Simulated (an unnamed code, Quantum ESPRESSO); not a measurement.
# Bands by layer and vacuum level of trilayer T-MoS2, part 5 of 7

How far below the vacuum do the levels of trilayer T-MoS2 lie, and where along the normal do they sit?

The unnamed code and Quantum ESPRESSO 7.5; DFT, PBEsol, plane-wave PAW, default files, scalar-relativistic (the session's first sound run).

So far, work function, upper face (eV): step 2 (relaxation, PBEsol) 5.17; step 3 (bands by layer, PBEsol) 5.17; step 4 (with spin–orbit coupling, PBEsol spin-orbit) 5.18; step 6 (Quantum ESPRESSO: planar potential) 5.18.

## (7) Projected DOS and spectra

Level of this step: DFT, PBEsol, plane waves, ultrasoft GBRV pseudopotentials, scalar-relativistic (Quantum ESPRESSO).

projwfc.x splits the states by atom and shell, which the spectra need, since each shell has its own cross section.

The input, projwfc.in:

```
&projwfc
  prefix = 'pes'
  outdir = './tmp'
  filpdos = 'pes'
  ngauss = 0
  degauss = 0.00882
  DeltaE = 0.05
  Emin = -25.26
  Emax = 16.74
/
```

Command:

```sh
$ OMP_NUM_THREADS=1 mpirun -n 8 projwfc.x -in projwfc.in > projwfc.out
```

What it wrote:

```text
[banner, memory and clock lines left out]
Program PROJWFC v.7.5 starts

          URL

     ./tmp/pes.save/

     IMPORTANT: XC functional enforced from input :
     Exchange-correlation= PBESOL
                           (   1   4  10   8   0   0   0)
     Any further DFT definition will be discarded
     Please, verify this is what you really want

     negative rho (up, down):  3.321E-03 0.000E+00

     Gaussian broadening (read from input): ngauss,degauss=   0    0.008820

     Calling projwave ....
     one sub-group per band group will be used

     linear algebra parallelized on   4 procs

  Problem Sizes
  natomwfc =           63
  nx       =           32
  nbnd     =           49
  nkstot   =           19
  npwx     =         1023
  nkb      =          162

     Atomic states used for projection
     (read from pseudopotential files):

     state #   1: atom   1 (S  ), wfc  1 (l=0 m= 1)
     state #   2: atom   1 (S  ), wfc  2 (l=1 m= 1)
     state #   3: atom   1 (S  ), wfc  2 (l=1 m= 2)
     state #   4: atom   1 (S  ), wfc  2 (l=1 m= 3)
     state #   5: atom   2 (Mo ), wfc  1 (l=0 m= 1)
     state #   6: atom   2 (Mo ), wfc  2 (l=1 m= 1)
     state #   7: atom   2 (Mo ), wfc  2 (l=1 m= 2)
     state #   8: atom   2 (Mo ), wfc  2 (l=1 m= 3)
     state #   9: atom   2 (Mo ), wfc  3 (l=2 m= 1)
     state #  10: atom   2 (Mo ), wfc  3 (l=2 m= 2)
     state #  11: atom   2 (Mo ), wfc  3 (l=2 m= 3)
     state #  12: atom   2 (Mo ), wfc  3 (l=2 m= 4)
     state #  13: atom   2 (Mo ), wfc  3 (l=2 m= 5)
     state #  14: atom   2 (Mo ), wfc  4 (l=0 m= 1)
     state #  15: atom   2 (Mo ), wfc  5 (l=1 m= 1)
     state #  16: atom   2 (Mo ), wfc  5 (l=1 m= 2)
     state #  17: atom   2 (Mo ), wfc  5 (l=1 m= 3)
     state #  18: atom   3 (S  ), wfc  1 (l=0 m= 1)
     state #  19: atom   3 (S  ), wfc  2 (l=1 m= 1)
     state #  20: atom   3 (S  ), wfc  2 (l=1 m= 2)
     state #  21: atom   3 (S  ), wfc  2 (l=1 m= 3)
     state #  22: atom   4 (S  ), wfc  1 (l=0 m= 1)
     state #  23: atom   4 (S  ), wfc  2 (l=1 m= 1)
     state #  24: atom   4 (S  ), wfc  2 (l=1 m= 2)
     state #  25: atom   4 (S  ), wfc  2 (l=1 m= 3)
     state #  26: atom   5 (Mo ), wfc  1 (l=0 m= 1)
     state #  27: atom   5 (Mo ), wfc  2 (l=1 m= 1)
     state #  28: atom   5 (Mo ), wfc  2 (l=1 m= 2)
[...]
state #  39: atom   6 (S  ), wfc  1 (l=0 m= 1)
     state #  40: atom   6 (S  ), wfc  2 (l=1 m= 1)
     state #  41: atom   6 (S  ), wfc  2 (l=1 m= 2)
     state #  42: atom   6 (S  ), wfc  2 (l=1 m= 3)
     state #  43: atom   7 (S  ), wfc  1 (l=0 m= 1)
     state #  44: atom   7 (S  ), wfc  2 (l=1 m= 1)
     state #  45: atom   7 (S  ), wfc  2 (l=1 m= 2)
     state #  46: atom   7 (S  ), wfc  2 (l=1 m= 3)
[...]
state #  52: atom   8 (Mo ), wfc  3 (l=2 m= 2)
     state #  53: atom   8 (Mo ), wfc  3 (l=2 m= 3)
     state #  54: atom   8 (Mo ), wfc  3 (l=2 m= 4)
     state #  55: atom   8 (Mo ), wfc  3 (l=2 m= 5)
     state #  56: atom   8 (Mo ), wfc  4 (l=0 m= 1)
     state #  57: atom   8 (Mo ), wfc  5 (l=1 m= 1)
     state #  58: atom   8 (Mo ), wfc  5 (l=1 m= 2)
     state #  59: atom   8 (Mo ), wfc  5 (l=1 m= 3)
     state #  60: atom   9 (S  ), wfc  1 (l=0 m= 1)
     state #  61: atom   9 (S  ), wfc  2 (l=1 m= 1)
     state #  62: atom   9 (S  ), wfc  2 (l=1 m= 2)
     state #  63: atom   9 (S  ), wfc  2 (l=1 m= 3)

 k =   0.0000000000  0.0000000000  0.0000000000
==== e(   1) =   -56.93107 eV ====
     psi = 0.481*[#   5]+0.481*[#  47]+0.007*[#  14]+0.007*[#  56]+0.005*[#  19]
          +0.005*[#  44]+0.005*[#   2]+0.005*[#  61]
    |psi|^2 = 1.000
==== e(   2) =   -56.93107 eV ====
     psi = 0.481*[#   5]+0.481*[#  47]+0.007*[#  14]+0.007*[#  56]+0.005*[#  19]
          +0.005*[#  44]+0.005*[#   2]+0.005*[#  61]
    |psi|^2 = 1.000
==== e(   3) =   -56.89448 eV ====
     psi = 0.962*[#  26]+0.013*[#  35]+0.010*[#  23]+0.010*[#  40]+0.002*[#  30]
          +0.002*[#  22]+0.002*[#  39]
    |psi|^2 = 1.000
==== e(   4) =   -31.02742 eV ====
     psi = 0.487*[#   6]+0.487*[#  48]+0.005*[#  15]+0.005*[#  57]+0.002*[#   1]
          +0.002*[#   2]+0.002*[#  18]+0.002*[#  19]+0.002*[#  43]+0.002*[#  44]
          +0.002*[#  60]+0.002*[#  61]
    |psi|^2 = 1.000
==== e(   5) =   -31.02742 eV ====
     psi = 0.487*[#   6]+0.487*[#  48]+0.005*[#  15]+0.005*[#  57]+0.002*[#   1]
          +0.002*[#   2]+0.002*[#  18]+0.002*[#  19]+0.002*[#  43]+0.002*[#  44]
          +0.002*[#  60]+0.002*[#  61]
    |psi|^2 = 1.000
==== e(   6) =   -31.00455 eV ====
     psi = 0.974*[#  27]+0.009*[#  36]+0.004*[#  22]+0.004*[#  39]+0.004*[#  23]
          +0.004*[#  40]
    |psi|^2 = 1.000
==== e(   7) =   -30.92160 eV ====
     psi = 0.243*[#   7]+0.243*[#   8]+0.243*[#  49]+0.243*[#  50]+0.006*[#  16]
          +0.006*[#  17]+0.006*[#  58]+0.006*[#  59]
    |psi|^2 = 1.000
==== e(   8) =   -30.92160 eV ====
     psi = 0.243*[#   7]+0.243*[#   8]+0.243*[#  49]+0.243*[#  50]+0.006*[#  16]
          +0.006*[#  17]+0.006*[#  58]+0.006*[#  59]
    |psi|^2 = 1.000
==== e(   9) =   -30.92160 eV ====
     psi = 0.243*[#   7]+0.243*[#   8]+0.243*[#  49]+0.243*[#  50]+0.006*[#  16]
          +0.006*[#  17]+0.006*[#  58]+0.006*[#  59]
    |psi|^2 = 1.000
==== e(  10) =   -30.92160 eV ====
     psi = 0.243*[#   7]+0.243*[#   8]+0.243*[#  49]+0.243*[#  50]+0.006*[#  16]
          +0.006*[#  17]+0.006*[#  58]+0.006*[#  59]
    |psi|^2 = 1.000
==== e(  11) =   -30.88116 eV ====
     psi = 0.486*[#  28]+0.486*[#  29]+0.013*[#  37]+0.013*[#  38]
    |psi|^2 = 1.000
==== e(  12) =   -30.88116 eV ====
     psi = 0.486*[#  28]+0.486*[#  29]+0.013*[#  37]+0.013*[#  38]
    |psi|^2 = 1.000
==== e(  13) =   -10.50610 eV ====
     psi = 0.228*[#  35]+0.155*[#  22]+0.155*[#  39]+0.087*[#  18]+0.087*[#  43]
          +0.086*[#  14]+0.086*[#  56]+0.033*[#   1]+0.033*[#  60]+0.015*[#  15]
          +0.015*[#  57]+0.008*[#  26]+0.003*[#   5]+0.003*[#  47]+0.001*[#  30]

    |psi|^2 = 1.000
==== e(  14) =   -10.28588 eV ====
     psi = 0.181*[#  14]+0.181*[#  56]+0.153*[#  18]+0.153*[#  43]+0.101*[#   1]
          +0.101*[#  60]+0.067*[#  36]+0.014*[#  22]+0.014*[#  39]+0.008*[#   5]
          +0.008*[#  47]+0.003*[#  15]+0.003*[#  57]+0.002*[#   2]+0.002*[#  61]
          +0.002*[#  23]+0.002*[#  40]+0.002*[#  19]+0.002*[#  44]+0.001*[#  27]

    |psi|^2 = 1.000
==== e(  15) =    -9.99564 eV ====
     psi = 0.146*[#  35]+0.117*[#  14]+0.117*[#  56]+0.113*[#   1]+0.113*[#  60]
          +0.105*[#  22]+0.105*[#  39]+0.058*[#  18]+0.058*[#  43]+0.010*[#  15]
          +0.010*[#  57]+0.007*[#  26]+0.006*[#  19]+0.006*[#  23]+0.006*[#  40]
          +0.006*[#  44]+0.006*[#   5]+0.006*[#  47]+0.002*[#   2]+0.002*[#  61]

    |psi|^2 = 1.000
[...]
+0.009*[#  47]+0.005*[#  22]+0.005*[#  39]+0.003*[#  36]
[...]
+0.005*[#  47]+0.001*[#  15]+0.001*[#  57]
[...]
+0.021*[#  10]+0.021*[#  11]+0.021*[#  52]+0.021*[#  53]
[...]
+0.021*[#  10]+0.021*[#  11]+0.021*[#  52]+0.021*[#  53]
[...]
+0.036*[#  53]
[...]
+0.036*[#  53]
[...]
+0.015*[#  10]+0.015*[#  11]+0.015*[#  52]+0.015*[#  53]
[...]
+0.015*[#  10]+0.015*[#  11]+0.015*[#  52]+0.015*[#  53]
[...]
+0.003*[#  39]+0.002*[#   6]+0.002*[#  48]
[...]
+0.003*[#  35]+0.003*[#  48]
[...]
+0.002*[#  27]+0.001*[#   6]+0.001*[#  36]+0.001*[#  48]
[...]
+0.001*[#  60]
[...]
+0.001*[#   3]+0.001*[#   4]+0.001*[#  62]+0.001*[#  63]
[...]
+0.001*[#   3]+0.001*[#   4]+0.001*[#  62]+0.001*[#  63]
[...]
+0.001*[#  58]+0.001*[#  59]
[...]
+0.001*[#  58]+0.001*[#  59]
[...]
+0.002*[#  16]+0.002*[#  17]+0.002*[#  58]+0.002*[#  59]
[...]
+0.002*[#  16]+0.002*[#  17]+0.002*[#  58]+0.002*[#  59]
[...]
+0.001*[#  17]+0.001*[#  58]+0.001*[#  59]
[...]
+0.001*[#  17]+0.001*[#  58]+0.001*[#  59]
[...]
+0.002*[#  14]+0.002*[#  56]+0.002*[#  60]+0.002*[#  26]
[...]
+0.019*[#  12]+0.019*[#  13]+0.019*[#  54]+0.019*[#  55]
[...]
+0.019*[#  12]+0.019*[#  13]+0.019*[#  54]+0.019*[#  55]
[...]
+0.042*[#  55]
[...]
+0.042*[#  55]
[...]
k =   0.0000000000  0.0962250449  0.0000000000
[...]
+0.003*[#  14]+0.003*[#  56]
[...]
+0.003*[#  14]+0.003*[#  56]
[...]
+0.005*[#  35]+0.001*[#  30]
[...]
+0.002*[#  44]+0.002*[#  61]
[...]
+0.002*[#  44]+0.002*[#  61]
[...]
+0.004*[#  40]
[...]
+0.006*[#  17]+0.006*[#  58]+0.006*[#  59]
[...]
+0.006*[#  17]+0.006*[#  58]+0.006*[#  59]
[...]
psi = 0.486*[#  28]+0.486*[#  29]+0.012*[#  37]+0.012*[#  38]
[...]
+0.002*[#  30]
[...]
+0.002*[#  40]+0.001*[#  19]+0.001*[#  27]+0.001*[#  44]
[...]
+0.002*[#  61]
[...]
+0.001*[#  61]
[...]
+0.001*[#  10]+0.001*[#  11]+0.001*[#  52]+0.001*[#  53]
[...]
+0.002*[#  32]+0.002*[#  33]+0.002*[#  34]
[...]
+0.001*[#  54]+0.001*[#  55]
[...]
+0.003*[#  23]+0.003*[#  40]+0.001*[#  35]
[...]
+0.041*[#  53]
[...]
+0.001*[#  52]+0.001*[#  53]
[...]
+0.001*[#  57]
[...]
+0.001*[#   1]
[...]
+0.001*[#  39]
[...]
+0.002*[#  38]
[...]
+0.004*[#  39]+0.001*[#  36]
[...]
+0.002*[#  19]+0.002*[#  44]
[...]
+0.001*[#  58]+0.001*[#  59]
[...]
k =   0.0000000000  0.1924500898  0.0000000000
[...]
psi = 0.487*[#  28]+0.487*[#  29]+0.011*[#  37]+0.011*[#  38]
[...]
+0.001*[#  14]+0.001*[#  56]
[...]
k =   0.0000000000  0.2886751346  0.0000000000
[...]
+0.002*[#  61]+0.002*[#  56]
[...]
+0.002*[#  44]+0.002*[#  56]
[...]
+0.001*[#  62]+0.001*[#  63]
[...]
+0.001*[#  15]+0.001*[#  57]
[...]
+0.001*[#   1]+0.001*[#  60]
[...]
+0.014*[#  10]+0.014*[#  11]+0.014*[#  52]+0.014*[#  53]
[...]
+0.001*[#  34]+0.001*[#  30]
[...]
+0.002*[#  16]+0.002*[#  17]+0.002*[#  58]+0.002*[#  59]
[...]
+0.008*[#  12]+0.008*[#  13]+0.008*[#  54]+0.008*[#  55]
[...]
k =   0.0000000000  0.3849001795  0.0000000000
[...]
+0.001*[#  44]+0.001*[#  61]+0.001*[#   3]+0.001*[#   4]+0.00
[... cut ...]
[...]
+0.001*[#  41]+0.001*[#  42]
[...]
+0.001*[#  39]
[...]
+0.001*[#  56]
[...]
+0.002*[#  16]+0.002*[#  17]+0.002*[#  58]+0.002*[#  59]
[...]
+0.003*[#  37]+0.003*[#  38]+0.002*[#  18]+0.002*[#  43]
[...]
+0.001*[#   6]+0.001*[#  28]+0.001*[#  29]+0.001*[#  48]
[...]
+0.001*[#  32]
[...]
+0.001*[#  56]+0.001*[#  37]+0.001*[#  38]
[...]
+0.002*[#  22]+0.002*[#  39]+0.001*[#  18]+0.001*[#  43]
[...]
+0.002*[#  30]+0.001*[#  31]+0.001*[#  32]
[...]
+0.002*[#  37]+0.002*[#  38]+0.001*[#  18]+0.001*[#  43]
[...]
+0.003*[#  42]+0.001*[#  19]+0.001*[#  44]
[...]
+0.001*[#  61]
[...]
+0.002*[#  57]
[...]
+0.002*[#  39]+0.001*[#  37]+0.001*[#  38]
    |psi|^2 = 0.899
==== e(  48) =     7.73405 eV ====
     psi = 0.102*[#  31]+0.102*[#  32]+0.065*[#  10]+0.065*[#  11]+0.065*[#  52]
[...]
+0.001*[#  38]
    |psi|^2 = 0.929
==== e(  49) =     8.80168 eV ====
     psi = 0.059*[#  31]+0.059*[#  32]+0.056*[#  10]+0.056*[#  11]+0.056*[#  52]
[...]
+0.010*[#  60]+0.007*[#  24]+0.007*[#  25]+0.007*[#  41]+0.007*[#  42]
          +0.004*[#   3]+0.004*[#   4]+0.004*[#  62]+0.004*[#  63]+0.001*[#  16]
          +0.001*[#  17]+0.001*[#  58]+0.001*[#  59]
    |psi|^2 = 0.919

 k =   0.2500000000  0.4330127020  0.0000000000
==== e(   1) =   -56.89121 eV ====
     psi = 0.473*[#   5]+0.473*[#  47]+0.008*[#  14]+0.008*[#  56]+0.006*[#  16]
          +0.006*[#  17]+0.006*[#  58]+0.006*[#  59]+0.002*[#   3]+0.002*[#   4]
          +0.002*[#  20]+0.002*[#  21]+0.002*[#  45]+0.002*[#  46]+0.002*[#  62]
          +0.002*[#  63]
    |psi|^2 = 1.000
==== e(   2) =   -56.89121 eV ====
     psi = 0.473*[#   5]+0.473*[#  47]+0.008*[#  14]+0.008*[#  56]+0.006*[#  16]
          +0.006*[#  17]+0.006*[#  58]+0.006*[#  59]+0.002*[#   3]+0.002*[#   4]
          +0.002*[#  20]+0.002*[#  21]+0.002*[#  45]+0.002*[#  46]+0.002*[#  62]
          +0.002*[#  63]
    |psi|^2 = 1.000
==== e(   3) =   -56.85457 eV ====
     psi = 0.945*[#  26]+0.017*[#  35]+0.011*[#  37]+0.011*[#  38]+0.003*[#  24]
          +0.003*[#  25]+0.003*[#  41]+0.003*[#  42]
    |psi|^2 = 1.000
==== e(   4) =   -31.23703 eV ====
     psi = 0.243*[#   7]+0.243*[#   8]+0.243*[#  49]+0.243*[#  50]+0.002*[#   2]
          +0.002*[#  19]+0.002*[#  44]+0.002*[#  61]+0.001*[#  16]+0.001*[#  17]
          +0.001*[#  58]+0.001*[#  59]+0.001*[#   1]
    |psi|^2 = 1.000
==== e(   5) =   -31.23703 eV ====
     psi = 0.243*[#   7]+0.243*[#   8]+0.243*[#  49]+0.243*[#  50]+0.002*[#   2]
          +0.002*[#  19]+0.002*[#  44]+0.002*[#  61]+0.001*[#  16]+0.001*[#  17]
          +0.001*[#  58]+0.001*[#  59]+0.001*[#   1]
    |psi|^2 = 1.000
==== e(   6) =   -31.19732 eV ====
     psi = 0.487*[#  28]+0.487*[#  29]+0.005*[#  23]+0.005*[#  40]+0.002*[#  37]
```

This step gave:

| Property | Result |
| --- | --- |
| share of occupied states in no projected shell | 0.0082 of the occupied states in the window |
| DOS at the Fermi level | 3.788 states/eV/cell |

[end of part 5 of 7]

[Logs are printed without paths, hosts, clocks, repeated set-up lines and the standing remarks that a program may print on its own settings, such as how far it seeks lower states.]

[Hosts, paths, dates, database ids (printed as entryN), source tags and the programs' standing remarks are cut or masked in the printed files.]

[Maps of the electrostatic potential energy from the unnamed code leave out the sawtooth potential of an applied field or a dipole correction, so their vacuum need not be flat; work functions include it.]
